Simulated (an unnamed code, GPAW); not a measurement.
# Accuracy in the optics of NiSO (model structure)

How far do the settings move the optical read-outs of NiSO (model structure)? The cell was made here by substitution or stacking, whether or not such a phase is known. The cell is first relaxed with the unnamed code.

Method: DFT, PBE, plane-wave PAW (GPAW data sets), scalar-relativistic, RPA, optical limit, in GPAW 26.7.0.

Most raw output is cut from this account.

## (1) The structure

The cell holds 3 atoms: 1 Ni, 1 S and 1 O. Cell: a = 3.189 Å, b = 3.189 Å, c = 28.126 Å, α = 90.0°, β = 90.0°, γ = 60.0°. The O of the upper face replaced by S in a single layer of NiO2. Vacuum lies along c. The height across the vacuum is the one that the program set for its solve, not the one typed.

## (2) Relaxation

Spectra hang on bond lengths, so the cell is first brought to its minimum.

This step: DFT, PBE, plane-wave PAW, default files, scalar-relativistic, relaxation (unnamed code).

The input, input.yaml:

```yaml
crystal:
  lattice:
    - [3.1887478267, -5.8e-09, 0.0]
    - [1.5943739184, 2.7615366213, 0.0]
    - [0.0, 0.0, 17.90212731]
  atoms:
    - { symbol: Ni, position: [0.3333333333, 0.3333333333, 0.5], spin: 1.0 }
    - { symbol: S, position: [0.0, 0.0, 0.56040977] }
    - { symbol: O, position: [0.6666666667, 0.6666666667, 0.43959023] }
  periodic: [true, true, false]
magnetization:
  spin_polarized: true
kpoints:
  mp_grid: { grid: [8, 8, 1] }
scf:
  occupations: { method: fermi_dirac, width: 0.05 }
hamiltonian:
  xc: pbe
output:
  forces: true
  stress: true
relax:
  f_tol: 0.02
  max_steps: 50
  cell: {}
```

Command:

```sh
$ dft run input.yaml --threads 1 --pin off --max-ram 4096MiB --backend cpu --events-out ev --progress --plain --runs-dir out
```

The job ended after 98 s (1 thread of Arm Neoverse V1, shared host; peak memory 0.48 GiB).

With the open boundary the program solves in a cell lengthened to 28.1 Å along the normal; volumes below are of that cell.

Relaxation path:

```
step  energy less that of the first step (eV)  largest force component (eV/Å)  volume (Å³)
   1                                   0.0000                          2.8259       247.67
   2                                  -0.2621                          0.9995       244.76
   3                                  -0.3225                          0.2543       235.17
   4                                  -0.3272                          0.0297       233.56
   5                                  -0.3276                          0.0034       232.87
  6*                                  -0.3238                          0.0034       232.87
   7                                  -0.3240                          0.0021       232.54
  8*                                  -0.3238                          0.0021       232.54
```

Relaxation steps marked * repeat the geometry before them on a plane-wave basis chosen anew for their cell, so energy and pressure can jump there.

The run keeps the 6 symmetry operations that it works with, so distortions that break them were not tested.

```
cell as run  before  after  change
      a (Å)   3.189  3.090  -3.1 %
      b (Å)   3.189  3.090  -3.1 %
```

The atoms that moved most (Å, along periodic axes as changes of fractional coordinates times the final cell, across vacuum about the mean position):

```
atom     dx     dy      dz  length
 Ni1  0.000  0.000  -0.114   0.114
  O3  0.000  0.000   0.072   0.072
  S2  0.000  0.000   0.042   0.042
```

The relaxed structure:

```xyz
3
Lattice="3.0898 0.0000 0.0000 1.5449 2.6758 0.0000 0.0000 0.0000 28.1259" Properties=species:S:1:pos:R:3
Ni    1.5449    0.8919    8.8372
S     0.0000    0.0000   10.0744
O     3.0898    1.7839    7.9416
```

The relaxation ends with a largest force component of 0.0021 eV/Å. No moment survives the cycle: this start ends non-magnetic.

## (3) Ground state

The self-consistent density comes first; it also tells whether there is a gap, which decides the occupations and the need for a Drude term.

This step: DFT, PBE, plane-wave PAW (GPAW data sets), scalar-relativistic, ground state (GPAW 26.7.0).

The cell differs from the one that the last finished run ended in (c 28.126 → 17.902 Å).

The input, gs.py:

```python
from ase import Atoms
from ase.dft.bandgap import bandgap
from gpaw import GPAW, PW, FermiDirac

atoms = Atoms(['Ni', 'S', 'O'],
              cell=[[3.089785763691, -0.000000005600, 0.000000000000],
                    [1.544892886695, 2.675832960808, 0.000000000000],
                    [0.000000000000, 0.000000000000, 17.902127310000]],
              scaled_positions=[[0.333333333333, 0.333333333333, 0.490460176200],
                                [0.000000000000, 1.000000000000, 0.559566620200],
                                [0.666666666667, 0.666666666667, 0.440433379800]],
              pbc=[True, True, False])
atoms.set_initial_magnetic_moments([1.0, 0.0, 0.0])
atoms.calc = GPAW(mode=PW(450), xc='PBE', kpts={'size': (8, 8, 1), 'gamma': True},
                  occupations=FermiDirac(0.05), maxiter=150, txt='gs.txt')
print('energy (eV)', atoms.get_potential_energy())
print('Fermi level (eV)', atoms.calc.get_fermi_level())
print('valence electrons', atoms.calc.get_number_of_electrons())
print('gap (eV)', bandgap(atoms.calc, output=None)[0])
print('direct gap (eV)', bandgap(atoms.calc, direct=True, output=None)[0])
print('moments', atoms.get_magnetic_moments().round(3).tolist())
atoms.calc.write('gs.gpw')
```

Command:

```sh
$ OMP_NUM_THREADS=1 python gs.py
```

This step gave:

```
energy                 : -16.55 eV
Fermi energy           : -3.308 eV
gap on the k-mesh      : 0.5173 eV
direct gap on the mesh : 0.9536 eV
electrons              : 28
```

There is a gap, 0.52 eV on this mesh (points off the mesh can give less), so no carriers' term is needed.

## (4) Bands for the response

At the fixed density, many empty bands are solved on the mesh of the response, since the spectrum sums over them.

This step: DFT, PBE, plane-wave PAW (GPAW data sets), scalar-relativistic, bands at fixed density (GPAW 26.7.0).

The input, nscf.py:

```python
from ase.dft.bandgap import bandgap
from gpaw import GPAW, FermiDirac

calc = GPAW('gs.gpw').fixed_density(kpts={'size': (24, 24, 1), 'gamma': True}, nbands=50, convergence={'bands': 44},
                                    occupations=FermiDirac(0.001), txt='nscf.txt')
print('gap (eV)', bandgap(calc, output=None)[0])
print('direct gap (eV)', bandgap(calc, direct=True, output=None)[0])
print('top band over the Fermi level (eV)', min(calc.get_eigenvalues(kpt=k)[43] for k in range(len(calc.get_ibz_k_points()))) - calc.get_fermi_level())
calc.write('full.gpw', mode='all')
```

Command:

```sh
$ OMP_NUM_THREADS=1 python nscf.py
```

Numbers from this step:

| Item | Value |
| --- | --- |
| gap on the k-mesh | 0.3980 eV |
| direct gap on the mesh | 0.9482 eV |

## (5) Dielectric function, RPA

Local fields let the induced charge screen the field inside the cell, which as a rule lowers ε, most along directions where the density is uneven.

This step: DFT, PBE, plane-wave PAW (GPAW data sets), scalar-relativistic, RPA, optical limit (GPAW 26.7.0).

The input, df.py:

```python
from gpaw.response.df import DielectricFunction

df = DielectricFunction('full.gpw', frequencies={'type': 'nonlinear', 'domega0': 0.03, 'omega2': 8},
                        ecut=50,
                        eta=0.1,
                        nbands=44,
                        truncation='2D',
                        txt='df.txt')
for direction in ['x', 'z']:
    df.get_polarizability(xc='RPA', direction=direction, filename=f'df_{direction}.csv')
```

Command:

```sh
$ OMP_NUM_THREADS=1 python df.py
```

This step gave:

- static polarisability along x: 8.694 Å
- strongest absorbance peak: 2.563 eV
- peak absorbance: 9.876 %

The absorbance of the free sheet, E ∥ x has structure finer than the step of the table below, so its rows give means over 0.5 eV, whole bins alone (the curve runs from 0 to 20.6 eV). Peaks (eV: height): 1.14: 7.99, 2.55: 9.87, 4.56: 5.65, 5.08: 6.57, 9.82: 7.73, 11.87: 7.40.

Values under the direct gap are tails of Lorentzian lines. The absorbance of the free sheet, E ∥ x by photon energy; means over each step:

photon energy (eV), absorbance of the free sheet, E ∥ x (%) and a bar:
```
      0.5       0.27 
      1.0       5.13 ################
      1.5       7.04 #######################
      2.0       7.82 ##########################
      2.5       9.13 ##############################
      3.0       8.48 ############################
      3.5       7.38 ########################
      4.0       6.18 ####################
      4.5       4.69 ###############
      5.0       5.11 ################
      5.5       5.22 #################
      6.0       4.37 ##############
      6.5       2.64 ########
      7.0       2.03 ######
      7.5       2.99 #########
      8.0       3.45 ###########
      8.5       3.84 ############
      9.0       6.08 ####################
      9.5       6.77 ######################
     10.0       6.80 ######################
     10.5       5.96 ###################
     11.0       6.10 ####################
     11.5       6.73 ######################
     12.0       7.18 #######################
     12.5       6.33 #####################
     13.0       6.02 ###################
     13.5       6.24 ####################
     14.0       6.64 ######################
     14.5       6.14 ####################
     15.0       5.81 ###################
     15.5       5.50 ##################
     16.0       5.15 #################
     16.5       4.79 ###############
     17.0       5.12 ################
     17.5       5.14 ################
     18.0       4.55 ###############
     18.5       4.08 #############
     19.0       3.93 ############
     19.5       4.05 #############
     20.0       4.42 ##############
```

## (6) Broadening, 0.5 eV

Only the lines' width or shape changes, not the transitions.

df.py, as its differences from that of step 5:

```diff
@@ -4,3 +4,3 @@
                         ecut=50,
-                        eta=0.1,
+                        eta=0.5,
                         nbands=44,
@@ -8,3 +8,3 @@
                         txt='df.txt')
-for direction in ['x', 'z']:
+for direction in ['x']:
     df.get_polarizability(xc='RPA', direction=direction, filename=f'df_{direction}.csv')
```

Command:

```sh
$ OMP_NUM_THREADS=1 python df.py
```

Numbers from this step:

```
static polarisability along x : 7.884 Å
strongest absorbance peak     : 2.755 eV
peak absorbance               : 7.665 %
```

The absorbance of the free sheet has structure finer than the step of the table below, so its rows give means over 0.5 eV, whole bins alone (the curve runs from 0 to 20.6 eV). Peaks (eV: height): base run 1.14: 7.99, 2.55: 9.87, 4.56: 5.65, 5.08: 6.57, 9.82: 7.73, 11.87: 7.40; broadening, 0.5 eV 2.74: 7.66, 11.94: 6.55.

The runs together. The absorbance of the free sheet by photon energy; means over each step:

```
photon energy (eV)  base run (%)  broadening, 0.5 eV (%)
               0.5         0.270                   0.639
               1.0          5.13                    2.96
               1.5          7.04                    5.31
               2.0          7.82                    6.60
               2.5          9.13                    7.45
               3.0          8.48                    7.53
               3.5          7.38                    7.02
               4.0          6.18                    6.21
               4.5          4.69                    5.40
               5.0          5.11                    5.21
               5.5          5.22                    5.05
               6.0          4.37                    4.42
               6.5          2.64                    3.58
               7.0          2.03                    3.19
               7.5          2.99                    3.42
               8.0          3.45                    3.82
               8.5          3.84                    4.43
               9.0          6.08                    5.43
               9.5          6.77                    6.10
              10.0          6.80                    6.23
              10.5          5.96                    6.06
              11.0          6.10                    6.14
              11.5          6.73                    6.42
              12.0          7.18                    6.52
              12.5          6.33                    6.30
              13.0          6.02                    6.13
              13.5          6.24                    6.17
              14.0          6.64                    6.21
              14.5          6.14                    6.02
              15.0          5.81                    5.75
              15.5          5.50                    5.48
              16.0          5.15                    5.23
              16.5          4.79                    5.04
              17.0          5.12                    5.02
              17.5          5.14                    4.92
              18.0          4.55                    4.61
              18.5          4.08                    4.31
              19.0          3.93                    4.17
              19.5          4.05                    4.19
              20.0          4.42                    4.30
```

The static polarisability goes from 8.69 to 7.88 Å and the strongest peak goes from 2.56 to 2.76 eV.

## (7) Fewer bands

Against step 5, at the same geometry, the band count changes.

How many empty bands does the window need?

df.py, as its differences from that of step 6:

```diff
@@ -4,4 +4,4 @@
                         ecut=50,
-                        eta=0.5,
-                        nbands=44,
+                        eta=0.1,
+                        nbands=24,
                         truncation='2D',
```

Command:

```sh
$ OMP_NUM_THREADS=1 python df.py
```

Numbers from this step:

- static polarisability along x: 8.594 Å
- strongest absorbance peak: 2.565 eV
- peak absorbance: 9.882 %

The runs together. The absorbance of the free sheet by photon energy; read off at these points:

```
photon energy (eV)  base run (%)  fewer bands (%)
              0.00             0                0
              0.50         0.189            0.189
              1.00          5.83             5.82
              1.14          7.96             7.95
              1.50          6.83             6.82
              2.00          7.81             7.80
              2.50          9.73             9.73
              3.00          8.36             8.39
              3.50          7.55             7.58
              4.00          6.40             6.45
              4.50          5.49             5.51
              5.00          5.62             5.65
              5.08          6.56             6.63
              5.50          5.26             5.32
              6.00          4.49             4.53
              6.50          2.52                -
              7.00          1.94                -
              7.50          3.25                -
              8.00          3.73                -
              8.50          3.66                -
              9.00          6.49                -
              9.50          6.65                -
              9.82          7.73                -
             10.00          6.49                -
             10.50          5.80                -
             11.00          5.86                -
             11.50          6.51                -
             11.87          7.39                -
             12.00          7.33                -
             12.50          6.47                -
             13.00          5.97                -
             13.50          5.98                -
             13.77          6.87                -
             14.00          6.66                -
             14.50          5.96                -
             15.00          5.84                -
             15.50          5.61                -
             16.00          5.08                -
             16.50          4.66                -
             17.00          5.10                -
             17.50          5.16                -
             18.00          4.58                -
             18.50          4.10                -
             19.00          3.91                -
             19.50          4.04                -
             20.00          4.37                -
             20.50          4.48                -
```

The static polarisability goes from 8.69 to 8.59 Å and the strongest peak hardly moves (2.563 to 2.565 eV).

## (8) Local-field cutoff, 15 eV

Local fields come from the short-wavelength part of the response; the cutoff sets how many plane waves describe it.

The input, df.py:

```python
from gpaw.response.df import DielectricFunction

df = DielectricFunction('full.gpw', frequencies={'type': 'nonlinear', 'domega0': 0.03, 'omega2': 8},
                        ecut=15,
                        eta=0.1,
                        nbands=44,
                        truncation='2D',
                        txt='df.txt')
for direction in ['z']:
    df.get_polarizability(xc='RPA', direction=direction, filename=f'df_{direction}.csv')
```

Command:

```sh
$ OMP_NUM_THREADS=1 python df.py
```

The local-field cutoff is low, so local fields may not be converged.

(Part 1 of 2 ends here.)

[Machine, clock and banner lines and Python warnings are left out of the logs.]

[Logs are printed without paths, hosts, clocks, repeated set-up lines and the standing remarks that a program may print on its own settings, such as how far it seeks lower states.]

[Hosts, paths, dates, database ids (printed as entryN), source tags and the programs' standing remarks are cut or masked in the printed files.]
